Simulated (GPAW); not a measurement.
## SiC (Moissanite 3C): accuracy against cost in an optics calculation

Aim: the k-mesh of the sum at mesh points that the static response and the spectrum of SiC (Moissanite 3C) need.

Program: GPAW 26.7.0. Level of theory: DFT, PBE, plane-wave PAW (GPAW data sets), scalar-relativistic, RPA, optical limit. Results are calculated unless marked as measured.

### 1. The starting structure

Symmetry: F-43m, No. 216, cubic system. Conventional cell: a = 4.358 Å, b = 4.358 Å, c = 4.358 Å, α = 90.00°, β = 90.00°, γ = 90.00°. Nearest to Si lie 4 C at 1.89 Å. C has 4 Si at 1.89 Å nearest. Farther neighbours are not listed.

Structure file:

```xyz
2
Lattice="0.0000 2.1790 2.1790 2.1790 0.0000 2.1790 2.1790 2.1790 0.0000" Properties=species:S:1:pos:R:3 pbc="T T T"
Si    0.0000    0.0000    0.0000
C     3.2685    3.2685    3.2685
```

### 2. Bands on a coarser mesh, 7×7×7

At the fixed density, many empty bands are solved on the mesh of the response, since the spectrum sums over them.

nscf.py reads:

```python
from ase.dft.bandgap import bandgap
from gpaw import GPAW, FermiDirac

calc = GPAW('gs.gpw').fixed_density(kpts={'size': (7, 7, 7), 'gamma': True}, nbands=25, convergence={'bands': 19},
                                    occupations=FermiDirac(0.001), txt='nscf.txt')
print('gap (eV)', bandgap(calc, output=None)[0])
print('direct gap (eV)', bandgap(calc, direct=True, output=None)[0])
print('top band over the Fermi level (eV)', min(calc.get_eigenvalues(kpt=k)[18] for k in range(len(calc.get_ibz_k_points()))) - calc.get_fermi_level())
calc.write('full.gpw', mode='all')
```

Launch:

```console
$ OMP_NUM_THREADS=1 python nscf.py
```

Numbers of over 12 decimals in the logs are rounded to 6 here.

The log of the run:

```text
Diagonalizing LCAO Hamiltonian
Converting LCAO to pw mode
convergence criteria:
- Maximum integral of absolute [eigenst]ate change: 4e-08 eV^2 / valence electron
maximum number of iterations: 150

SCF iterations
|iter     |      energy | eigst |  dens |
|iter:   1||             | +3.19 |       |
|iter:   2||             | +1.36 |       |
|iter:   3||             | -1.07 |       |
|iter:   4||             | -2.74 |       |
|iter:   5||             | -4.82 |       |
|iter:   6||             | -6.32 |       |
|iter:   7||             | -7.62c|       |
SCF steps: 7
  __  _  _
 | _ |_)|_||  |
 |__||  | ||/\| - 26.7.0

Versions:
  Python: 3.12.14
  ASE:    3.29.0
  Numpy:  2.5.5
  Scipy:  1.18.1
  Libxc:  7.0.0

Input parameters:
  mode=PW(ecut=550.0),
  convergence={'bands': 19},
  gpts=array([18, 18, 18]),
  kpts=MonkhorstPack(size=(7, 7, 7), gamma=True),
  maxiter=150,
  nbands=25,
  occupations=Occupations(name='fermi-dirac', width=0.001, fixmagmom=False),
  parallel={},
  xc=XC(name='PBE')

--- standard output ---
gap (eV) 1.590733
direct gap (eV) 4.674435
top band over the Fermi level (eV) 33.078387
```

Elapsed: 6.5 s, on 1 thread of Arm Neoverse V1, shared host; peak memory 0.13 GiB.

### 3. Spectrum

The spectrum is a sum over the zone, so the mesh is the first thing to converge.

df.py reads:

```python
from gpaw.response.df import DielectricFunction

df = DielectricFunction('full.gpw', frequencies={'type': 'nonlinear', 'domega0': 0.03, 'omega2': 8},
                        ecut=70,
                        eta=0.12,
                        nbands=19,
                        txt='df.txt')
for direction in ['x']:
    df.get_dielectric_function(xc='RPA', direction=direction, filename=f'df_{direction}.csv')
```

Launch:

```console
$ OMP_NUM_THREADS=1 python df.py
```

The log of the run:

```text
Using integrator: PointIntegrator
NonLinearFrequencyDescriptor(from 0.000 to 58.017 eV, 484 points)
Nonperiodic BCs:  [False False False]
Using integrator: PointIntegrator
NonLinearFrequencyDescriptor(from 0.000 to 58.017 eV, 484 points)
Nonperiodic BCs:  [False False False]

Calculating chi0 body with:
    Ground state adapter containing:
    Number of spins: 1
    Number of kpoints: 343
    Number of irreducible kpoints: 20
    Number of completely occupied states: 4
    Number of partially occupied states: 4

    Linear response parametrization:
    q_c: [0.0, 0.0, 0.0]
[...]
Calculating chi0 optical extensions with:
    Ground state adapter containing:
    Number of spins: 1
    Number of kpoints: 343
    Number of irreducible kpoints: 20
    Number of completely occupied states: 4
    Number of partially occupied states: 4

    Linear response parametrization:
    Number of frequency points: 484
    Planewave cutoff: 70.0
    Number of bands: 19
    Number of planewaves: 27
    Broadening (eta): 0.12
Integrating chi0 head and wings.

Symmetries of q_c:
    Direct symmetries (Uq -> q): 24
    Indirect symmetries (TUq -> q): 24
In total 48 allowed symmetries.

20 groups of equivalent kpoints. 94.169096% reduction.

Integral kind: spectral function wings
```

Elapsed: 2.5 s, on 1 thread; peak memory 0.2 GiB.

The Im ε, E ∥ x has structure finer than the step of the table below, so its rows give means over 0.5 eV, whole bins alone (the curve runs from 0 to 14.0 eV). Peaks (eV: height): 5.92: 13.9, 6.82: 29.2, 7.61: 11.2, 8.33: 10.9, 10.17: 11.8.

Sum at mesh points, not converged in k; values under the direct gap are tails of Lorentzian lines. The Im ε, E ∥ x by photon energy; means over each step:

photon energy (eV), Im ε, E ∥ x and a bar:
```
      0.5        0.0 
      1.0        0.0 
      1.5        0.0 
      2.0        0.1 
      2.5        0.1 
      3.0        0.1 
      3.5        0.2 
      4.0        0.4 #
      4.5        2.4 ####
      5.0        3.7 ######
      5.5        8.0 ##############
      6.0       10.6 ##################
      6.5       15.9 ###########################
      7.0       17.7 ##############################
      7.5        8.8 ###############
      8.0        8.4 ##############
      8.5        9.5 ################
      9.0        7.4 #############
      9.5        6.4 ###########
     10.0        9.2 ################
     10.5        6.9 ############
     11.0        6.2 ##########
     11.5        2.2 ####
     12.0        2.4 ####
     12.5        1.8 ###
     13.0        1.2 ##
     13.5        1.9 ###
```

### 4. K-mesh of the sum at mesh points

A plain sum over mesh points converges slowly, because sharp features of the joint density of states are sampled at few places.

df.py is that of step 3.

Each run of this series follows a band step on its own mesh, and only the first axis is run.

```
k-mesh of the sum at mesh points  electronic dielectric constant ε∞, mean over x, y and z (by symmetry where fewer were run)  against the last (%)  curve against the last (%)  time  memory (GiB)
                           7×7×7                                                                                        6.91                 +4.24                        29.1   9 s           0.2
                           8×8×8                                                                                       6.771                 +2.14                        20.3  12 s           0.2
                        10×10×10                                                                                       6.665                 +0.54                        17.7  17 s          0.21
                        12×12×12                                                                                       6.639                 +0.14                        11.1  25 s          0.21
                        14×14×14                                                                                       6.632                 +0.04                        10.0  34 s          0.21
                        19×19×19                                                                                        6.63                 +0.00                         6.6  67 s          0.22
                        22×22×22                                                                                        6.63                 +0.00                         0.0  95 s          0.23
```

The curve's departure is the area between Im ε of a run and of the last, over the area under the last, as far as both reach. Times are for 1 thread of Arm Neoverse V1, shared host, the bands' step included.

The Im ε has structure finer than the step of the table below, so its rows give means over 0.5 eV, whole bins alone (the curve runs from 0 to 14.0 eV). Peaks (eV: height): 7×7×7 5.92: 13.9, 6.82: 29.2, 7.61: 11.2, 8.33: 10.9, 10.17: 11.8; 12×12×12 6.87: 21.3, 8.52: 16.7; 22×22×22 6.87: 20.9, 8.27: 12.2.

The runs together. Im ε against photon energy; means over each step:

```
photon energy (eV)   7×7×7  12×12×12  22×22×22
               0.5  0.0142    0.0126    0.0126
               1.0  0.0295    0.0262    0.0260
               1.5  0.0472    0.0417    0.0414
               2.0  0.0694    0.0608    0.0603
               2.5  0.0997    0.0862    0.0852
               3.0   0.145     0.123     0.121
               3.5   0.227     0.185     0.180
               4.0   0.436     0.325     0.304
               4.5    2.39      1.18     0.958
               5.0    3.66      2.92      2.94
               5.5    8.01      5.12      5.30
               6.0    10.6      8.90      8.90
               6.5    15.9      14.6      14.8
               7.0    17.7      19.6      18.6
               7.5    8.79      8.92      10.2
               8.0    8.42      9.78      10.3
               8.5    9.50      13.9      11.7
               9.0    7.42      8.32      8.99
               9.5    6.45      7.40      7.38
              10.0    9.24      5.13      6.22
              10.5    6.95      4.24      4.90
              11.0    6.16      5.24      3.57
              11.5    2.15      3.46      3.45
              12.0    2.42      2.75      2.83
              12.5    1.85      2.11      2.44
              13.0    1.19      2.00      2.25
              13.5    1.91      1.90      1.84
```

From 10×10×10 on, the result stays within 1 % of the last run, at 18 % of its time. The curve still moves by 7 % between the last two runs.

### 5. Outcome

```yaml
k_mesh_of_the_sum_at_mesh_points: 10×10×10 (6.665, 17 s)
```

In words: Settings that hold the static response within 1 %: k-mesh of the sum at mesh points: 10×10×10. The cheapest run is off by 4.2 %. The other settings weren't varied here. Convergence concerns the numerics only. Excitons and phonon-assisted transitions are missing; PBE gaps are as a rule too small, which pulls the onset down and ε∞ up. In the base run the sum runs over mesh points 0.36 Å⁻¹ apart with no interpolation, so peaks are partly noise of the mesh, and static values can be far off.

[Machine, clock and banner lines and Python warnings are left out of the logs.]

[Logs are printed without paths, hosts, clocks, repeated set-up lines and the standing remarks that a program may print on its own settings, such as how far it seeks lower states.]

[Hosts, paths, dates, database ids (printed as entryN), source tags and the programs' standing remarks are cut or masked in the printed files.]
